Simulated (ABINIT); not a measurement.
# Beyond one shot: SnS2 (P6_3mc)

How far does self-consistency move the gap of SnS2 (P6_3mc)?

Main program and level: ABINIT 10.8.3; PBEsol and many-body steps on it, plane waves.

This is a report of a sequence of runs, with most program output left out.

**1. The starting structure**

Symmetry: P6_3mc, No. 186, hexagonal system. The conventional cell has a = 3.676 Å, b = 3.676 Å, c = 12.339 Å, α = 90.00°, β = 90.00°, γ = 120.00°. Sn has 6 S at 2.58 Å nearest. S has 3 Sn at 2.58 Å nearest. Nearest to S lie 3 Sn at 2.58 Å. Farther neighbours and most contacts between anions are not listed.

The cell and positions are those that the Materials Project relaxed with its own functionals (PBE, PBE+U or r2SCAN), kept fixed. This is not the form that SnS2 usually takes at ambient conditions.

**2. Empty states on the mesh, 3×3×1 mesh, 183 bands**

This step: ABINIT 10.8.3; DFT, PBEsol, plane waves, norm-conserving pseudopotentials.

The sums over transitions need many empty states on a uniform mesh; this step solves for them.

run.abi

```
acell 3*1.0 Angstrom
rprim 
  3.675846880480 -0.000000000020 0.000000000000
  -1.837923440222 3.183376778928 0.000000000000
  0.000000000000 0.000000000000 12.338948620000
ntypat 2
znucl 50 16
natom 6
typat 1 1 2 2 2 2
xred 
  0.333333333333 0.666666666667 0.625000000000
  0.666666666667 0.333333333333 0.125000000000
  0.666666666667 0.333333333333 0.743404120000
  0.333333333333 0.666666666667 0.243404120000
  0.000000000000 0.000000000000 0.006587810000
  0.000000000000 0.000000000000 0.506587810000
pp_dirpath "pseudos"
pseudos "Sn.upf, S.upf"
ecut 38
ngkpt 3 3 1
nshiftk 1
shiftk 0 0 0
kptopt 1
chksymbreak 0
iscf -2
irdden 1
istwfk *1
nband 183
nbdbuf 16
tolwfr 1e-09
nstep 60
prtvol 0
indata_prefix "in"
outdata_prefix "out"
tmpdata_prefix "tmp"
```

The run is started by

```console
OMP_NUM_THREADS=2 mpirun -n 3 abinit run.abi > log
```

Elapsed: 1.7 min, on 3 MPI ranks of Arm Neoverse N1, shared host; peak memory 0.42 GiB.

This step gave:

```
gap                                                           : 1.901 eV
k of the valence top                                          : 0, 0, 0
k of the conduction bottom                                    : 0.3333, 0, 0
least direct gap                                              : 1.958 eV
k points computed                                             : 3
lowest point of the top converged band, above the valence top : 48.04 eV
```

On this mesh the gap is 1.901 eV.

The density comes from a self-consistent run that is not shown.

**3. Screening, 3×3×1 mesh, 167 bands, screening to 130.6 eV**

The RPA dielectric matrix is built and inverted for each q.

This step: RPA screening on PBEsol, plane waves, norm-conserving pseudopotentials.

run.abi: that of step 2 with these lines changed.

```diff
@@ -24,10 +24,11 @@
 chksymbreak 0
-iscf -2
-irdden 1
 istwfk *1
-nband 183
-nbdbuf 16
-tolwfr 1e-09
-nstep 60
-prtvol 0
+occopt 1
+irdwfk 1
+optdriver 3
+nband 167
+ecuteps 4.8
+inclvkb 2
+awtr 1
+symchi 1
 indata_prefix "in"
```

The run is started by

```console
OMP_NUM_THREADS=1 mpirun -n 8 abinit run.abi > log
```

Elapsed: 59 s, on 8 MPI ranks; peak memory 2.4 GiB.

Numbers from this step:

```yaml
eps_infinity_with_local_fields_on_this_mesh_along_the_program_s_q_direction: 12.30
the_same_without_local_fields: 13.93
plasma_frequency: 25.48 eV
plane_waves_in_the_screening_matrix: 497
```

Local fields lower ε∞ by 12 %. On a Γ-centred mesh this coarse the value itself is usually too large, while a short band sum pulls it down.

**4. G0W0**

The self-energy is evaluated for the states that the input lists, and the levels follow from it, in one-shot runs by the linearised quasiparticle equation.

This step: G0W0 on PBEsol, plane waves, norm-conserving pseudopotentials.

run.abi: that of step 3 with these lines changed.

```diff
@@ -27,8 +27,17 @@
 irdwfk 1
-optdriver 3
+optdriver 4
 nband 167
+gwcalctyp 0
+ecutsigx 38
+symsigma 1
+nkptgw 2
+kptgw 
+  0.0000000000 0.0000000000 0.0000000000
+  0.3333333333 0.0000000000 0.0000000000
+bdgw 
+  32 36
+  33 36
 ecuteps 4.8
-inclvkb 2
-awtr 1
-symchi 1
+irdscr 1
+ppmodel 1
 indata_prefix "in"
```

Run time: 26 s. Hardware: 8 MPI ranks; peak memory 2.4 GiB.

Numbers from this step:

```yaml
g0w0_gap_on_the_points_computed: 3.004 eV
starting_gap_on_the_mesh: 1.901 eV
k_of_the_valence_top: 0, 0, 0
k_of_the_conduction_bottom: 0.3333, 0, 0
z_at_the_valence_top: 0.764
z_at_the_conduction_bottom: 0.791
least_direct_g0w0_gap_on_the_computed_points: 3.039 eV
```

The gap on the mesh goes from 1.90 eV to 3.00 eV, a correction of +1.10 eV.

**5. evGW0, cycle 1**

This step: evGW0 on PBEsol, plane waves, norm-conserving pseudopotentials.

run.abi: that of step 4 with these lines changed.

```diff
@@ -29,6 +29,6 @@
 nband 167
-gwcalctyp 0
+gwcalctyp 10
 ecutsigx 38
 symsigma 1
-nkptgw 2
+nkptgw 3
 kptgw 
@@ -36,5 +36,7 @@
   0.3333333333 0.0000000000 0.0000000000
+  0.3333333333 0.3333333333 0.0000000000
 bdgw 
-  32 36
-  33 36
+  23 40
+  23 40
+  23 40
 ecuteps 4.8
```

It took 2.1 min on 8 MPI ranks; peak memory 4.4 GiB; 17 min of CPU time.

This step gave:

```
quasiparticle gap on the points computed              : 3.316 eV
gap of the density functional on the mesh             : 1.901 eV
k of the valence top                                  : 0, 0, 0
k of the conduction bottom                            : 0.3333, 0, 0
Z at the valence top                                  : 0.764
Z at the conduction bottom                            : 0.791
least direct quasiparticle gap on the computed points : 3.336 eV
```

Against G0W0 in ABINIT (3×3×1 mesh, 167 bands, screening to 130.6 eV, Godby-Needs plasmon pole), the gap moves by +0.312 eV. This first cycle still uses the starting levels; it takes the full correction, at all points of the mesh, and its linearised value is 3.004 eV.

**6. evGW0, cycle 2**

The corrected levels of the last cycle go back in.

run.abi: that of step 5 with these lines changed.

```diff
@@ -44,2 +44,3 @@
 ppmodel 1
+irdqps 1
 indata_prefix "in"
```

Elapsed: 2.1 min, on 8 MPI ranks; peak memory 4.4 GiB; 17 min of CPU time.

This step gave:

```
quasiparticle gap on the points computed              : 3.125 eV
gap of the density functional on the mesh             : 1.901 eV
k of the valence top                                  : 0, 0, 0
k of the conduction bottom                            : 0.3333, 0, 0
least direct quasiparticle gap on the computed points : 3.147 eV
```

Against the cycle before, the gap moves by −0.191 eV.

**7. evGW0, cycle 3**

run.abi is that of step 6.

The job ended after 2.1 min (8 MPI ranks; peak memory 4.4 GiB; 17 min of CPU time).

This step gave:

```yaml
quasiparticle_gap_on_the_points_computed: 3.15 eV
gap_of_the_density_functional_on_the_mesh: 1.901 eV
k_of_the_valence_top: 0, 0, 0
k_of_the_conduction_bottom: 0.3333, 0, 0
least_direct_quasiparticle_gap_on_the_computed_points: 3.173 eV
```

Against the cycle before, the gap moves by +0.025 eV.

**8. evGW0, cycle 4**

run.abi is that of step 7.

Elapsed: 2.1 min, on 8 MPI ranks; peak memory 4.4 GiB.

This step gave:

```
quasiparticle gap on the points computed              : 3.147 eV
gap of the density functional on the mesh             : 1.901 eV
k of the valence top                                  : 0, 0, 0
k of the conduction bottom                            : 0.3333, 0, 0
least direct quasiparticle gap on the computed points : 3.170 eV
```

Against the cycle before, the gap moves by −0.003 eV.

**9. Screening, 3×3×1 mesh, 167 bands, screening to 130.6 eV**

This step: RPA screening on PBEsol, plane waves, norm-conserving pseudopotentials.

run.abi: that of step 8 with these lines changed.

```diff
@@ -27,20 +27,13 @@
 irdwfk 1
-optdriver 4
+optdriver 3
 nband 167
+ecuteps 4.8
+inclvkb 2
+awtr 1
+symchi 1
 gwcalctyp 10
-ecutsigx 38
-symsigma 1
-nkptgw 3
-kptgw 
-  0.0000000000 0.0000000000 0.0000000000
-  0.3333333333 0.0000000000 0.0000000000
-  0.3333333333 0.3333333333 0.0000000000
-bdgw 
-  23 40
-  23 40
-  23 40
-ecuteps 4.8
-irdscr 1
-ppmodel 1
-irdqps 1
+mbpt_sciss 1.233 eV
+nqptdm 1
+qptdm 
+  0 0 0
 indata_prefix "in"
```

Wall time 40 s (8 MPI ranks); peak memory 2.4 GiB; 5.3 min of CPU time.

This step gave:

```yaml
eps_infinity_with_local_fields_on_this_mesh_along_the_program_s_q_direction: 9.707
the_same_without_local_fields: 10.83
plasma_frequency: 25.48 eV
plane_waves_in_the_screening_matrix: 497
```

This screening uses the functional's bands under a rigid shift, the mean opening of the cycle before.

**10. Screening, 3×3×1 mesh, 167 bands, screening to 130.6 eV**

This step: RPA screening on PBEsol from quasiparticle energies, plane waves, norm-conserving pseudopotentials.

run.abi: that of step 9 with these lines changed.

```diff
@@ -33,7 +33,8 @@
 symchi 1
+irdqps 1
 gwcalctyp 10
-mbpt_sciss 1.233 eV
-nqptdm 1
+nqptdm 2
 qptdm 
-  0 0 0
+  0.3333333333 0.0000000000 0.0000000000
+  0.3333333333 0.3333333333 0.0000000000
 indata_prefix "in"
```

mrgscr.stdin

```
2
merged
q0_SCR
out_SCR
1
```

The run is started by

```console
OMP_NUM_THREADS=1 mpirun -n 8 abinit run.abi > log; mrgscr < mrgscr.stdin
```

Elapsed: 26 s, on 8 MPI ranks; peak memory 1.8 GiB; 3.5 min of CPU time.

This step gave:

```
plasma frequency                    : 25.48 eV
plane waves in the screening matrix : 497
```

This screening reads the quasiparticle levels of the cycle before.

**11. evGW, cycle 1**

This step: evGW on PBEsol, plane waves, norm-conserving pseudopotentials.

run.abi: that of step 10 with these lines changed.

```diff
@@ -27,14 +27,20 @@
 irdwfk 1
-optdriver 3
+optdriver 4
 nband 167
-ecuteps 4.8
-inclvkb 2
-awtr 1
-symchi 1
-irdqps 1
 gwcalctyp 10
-nqptdm 2
-qptdm 
+ecutsigx 38
+symsigma 1
+nkptgw 3
+kptgw 
+  0.0000000000 0.0000000000 0.0000000000
   0.3333333333 0.0000000000 0.0000000000
   0.3333333333 0.3333333333 0.0000000000
+bdgw 
+  23 40
+  23 40
+  23 40
+ecuteps 4.8
+irdscr 1
+ppmodel 1
+irdqps 1
 indata_prefix "in"
```

The run is started by

```console
OMP_NUM_THREADS=1 mpirun -n 8 abinit run.abi > log
```

Wall time 2.2 min (8 MPI ranks); peak memory 4.4 GiB; 17 min of CPU time.

Numbers from this step:

```yaml
quasiparticle_gap_on_the_points_computed: 3.325 eV
gap_of_the_density_functional_on_the_mesh: 1.901 eV
k_of_the_valence_top: 0, 0, 0
k_of_the_conduction_bottom: 0.3333, 0, 0
least_direct_quasiparticle_gap_on_the_computed_points: 3.339 eV
```

Against G0W0 in ABINIT (3×3×1 mesh, 167 bands, screening to 130.6 eV, Godby-Needs plasmon pole), the gap moves by +0.321 eV.

**12. Screening, 3×3×1 mesh, 167 bands, screening to 130.6 eV**

This step: RPA screening on PBEsol, plane waves, norm-conserving pseudopotentials.

run.abi: that of step 11 with these lines changed.

```diff
@@ -27,20 +27,13 @@
 irdwfk 1
-optdriver 4
+optdriver 3
 nband 167
+ecuteps 4.8
+inclvkb 2
+awtr 1
+symchi 1
 gwcalctyp 10
-ecutsigx 38
-symsigma 1
-nkptgw 3
-kptgw 
-  0.0000000000 0.0000000000 0.0000000000
-  0.3333333333 0.0000000000 0.0000000000
-  0.3333333333 0.3333333333 0.0000000000
-bdgw 
-  23 40
-  23 40
-  23 40
-ecuteps 4.8
-irdscr 1
-ppmodel 1
-irdqps 1
+mbpt_sciss 1.409 eV
+nqptdm 1
+qptdm 
+  0 0 0
 indata_prefix "in"
```

The job ended after 43 s (8 MPI ranks; peak memory 2.4 GiB; 5.7 min of CPU time).

This step gave:

```yaml
eps_infinity_with_local_fields_on_this_mesh_along_the_program_s_q_direction: 9.442
the_same_without_local_fields: 10.51
plasma_frequency: 25.48 eV
plane_waves_in_the_screening_matrix: 497
```

This screening uses the functional's bands under a rigid shift, the mean opening of the cycle before.

**13. Screening, 3×3×1 mesh, 167 bands, screening to 130.6 eV**

This step: RPA screening on PBEsol from quasiparticle energies, plane waves, norm-conserving pseudopotentials.

run.abi: that of step 12 with these lines changed.

```diff
@@ -33,7 +33,8 @@
 symchi 1
+irdqps 1
 gwcalctyp 10
-mbpt_sciss 1.409 eV
-nqptdm 1
+nqptdm 2
 qptdm 
-  0 0 0
+  0.3333333333 0.0000000000 0.0000000000
+  0.3333333333 0.3333333333 0.0000000000
 indata_prefix "in"
```

mrgscr.stdin is that of step 10.

The run is started by

```console
OMP_NUM_THREADS=1 mpirun -n 8 abinit run.abi > log; mrgscr < mrgscr.stdin
```

Elapsed: 32 s, on 8 MPI ranks; peak memory 1.8 GiB; 4.2 min of CPU time.

Numbers from this step:

```yaml
plasma_frequency: 25.48 eV
plane_waves_in_the_screening_matrix: 497
```

This screening reads the quasiparticle levels of the cycle before.

**14. evGW, cycle 2**

This step: evGW on PBEsol, plane waves, norm-conserving pseudopotentials.

run.abi: that of step 13 with these lines changed.

```diff
@@ -27,14 +27,20 @@
 irdwfk 1
-optdriver 3
+optdriver 4
 nband 167
-ecuteps 4.8
-inclvkb 2
-awtr 1
-symchi 1
-irdqps 1
 gwcalctyp 10
-nqptdm 2
-qptdm 
+ecutsigx 38
+symsigma 1
+nkptgw 3
+kptgw 
+  0.0000000000 0.0000000000 0.0000000000
   0.3333333333 0.0000000000 0.0000000000
   0.3333333333 0.3333333333 0.0000000000
+bdgw 
+  23 40
+  23 40
+  23 40
+ecuteps 4.8
+irdscr 1
+ppmodel 1
+irdqps 1
 indata_prefix "in"
```

The run is started by

```console
OMP_NUM_THREADS=1 mpirun -n 8 abinit run.abi > log
```

The job ended after 2.2 min (8 MPI ranks; peak memory 4.4 GiB).

Numbers from this step:

```yaml
quasiparticle_gap_on_the_points_computed: 3.330 eV
gap_of_the_density_functional_on_the_mesh: 1.901 eV
k_of_the_valence_top: 0, 0, 0
k_of_the_conduction_bottom: 0.3333, 0, 0
least_direct_quasiparticle_gap_on_the_computed_points: 3.345 eV
```

Against the cycle before, the gap moves by +0.005 eV.

**15. Side by side**

Times are wall times on 8 MPI ranks of Arm Neoverse N1, shared host, good to a factor of about two. A run's time includes the screening step that it read.

| run | mesh | bands | screening cutoff (eV) | DFT gap (eV) | gap on the mesh (eV) | direct (eV) | ε∞ used | time |
| --- | --- | --- | --- | --- | --- | --- | --- | --- |
| G0W0 | 3×3×1 | 167 | 130.6 | 1.901 | 3.004 | 3.039 | 12.30 | 85 s |
| evGW0, cycle 1 | 3×3×1 | 167 | 130.6 | 1.901 | 3.316 | 3.336 | 12.30 | 3.1 min |
| evGW0, cycle 2 | 3×3×1 | 167 | 130.6 | 1.901 | 3.125 | 3.147 | 12.30 | 3.1 min |
| evGW0, cycle 3 | 3×3×1 | 167 | 130.6 | 1.901 | 3.150 | 3.173 | 12.30 | 3.1 min |
| evGW0, cycle 4 | 3×3×1 | 167 | 130.6 | 1.901 | 3.147 | 3.170 | 12.30 | 3.1 min |
| evGW, cycle 1 | 3×3×1 | 167 | 130.6 | 1.901 | 3.325 | 3.339 | 9.71 | 3.3 min |
| evGW, cycle 2 | 3×3×1 | 167 | 130.6 | 1.901 | 3.330 | 3.345 | 9.44 | 3.4 min |

**16. Summary of results**

```json
{
  "G0W0": "3.004 eV",
  "evGW0, cycle 1": "3.316 eV",
  "evGW0, cycle 2": "3.125 eV",
  "evGW0, cycle 3": "3.150 eV",
  "evGW0, cycle 4": "3.147 eV",
  "evGW, cycle 1": "3.325 eV",
  "evGW, cycle 2": "3.330 eV",
  "known limits": "not at the basis limit; no spin-orbit coupling; coarse k mesh"
}
```

**Reading.** Only the bands that the input lists are updated; the others, empty or deep, keep the functional's energies or take a rigid shift. The evGW loop starts from the last levels of evGW0, so its cycles and time come on top of those. evGW0 ends at 3.15 eV, +0.14 eV from G0W0, after 4 cycles that took 8.4 min beside the first screening; the last moved the gap by 0.003 eV. evGW ends at 3.33 eV, +0.33 eV from G0W0, after 2 cycles that took 6.7 min beside the first screening; the last moved the gap by 0.005 eV. The first cycle of evGW0 takes the full correction, without the factor Z, so it overshoots the one-shot value. Bands and cutoff are finite, so the gap is not at the basis limit. The miss can reach some tenths of an eV and take either sign; the mesh is an error of its own. In the G0W0 runs levels were corrected at 2 k points alone, so a gap called «on the mesh» is the least over those, and an edge elsewhere would be missed. A denser mesh or path gives a starting gap of 1.32 eV: the GW mesh misses a band edge, so its gaps are not the fundamental one. The 3×3×1 mesh is coarse for this cell, which bears on the long-range parts of exchange and screening. In the updated screening the q = 0 part is built from Kohn-Sham bands under a rigid shift, the other q from the quasiparticle levels. The many-body steps are scalar-relativistic: spin-orbit coupling is not in them.

[Paths, hosts, dates, memory and timing lines, banners, echoed tables and standing remarks are left out of the program output.]

[Logs are printed without paths, hosts, clocks, repeated set-up lines and the standing remarks that a program may print on its own settings, such as how far it seeks lower states.]

[Runs of the session that timed out or met a known fault of the program may be left out.]

[Hosts, paths, dates, database ids (printed as entryN), source tags and the programs' standing remarks are cut or masked in the printed files.]

[G0W0 gaps are taken among the corrected bands and points alone; a level outside them can change the order at an edge.]

[Where the unnamed code stands beside ABINIT at settings called matched, ABINIT's density can come from a denser mesh and the files from another edition; pairs whose starting gaps differed by over 0.03 eV were left out, so agreement reads better than it is.]
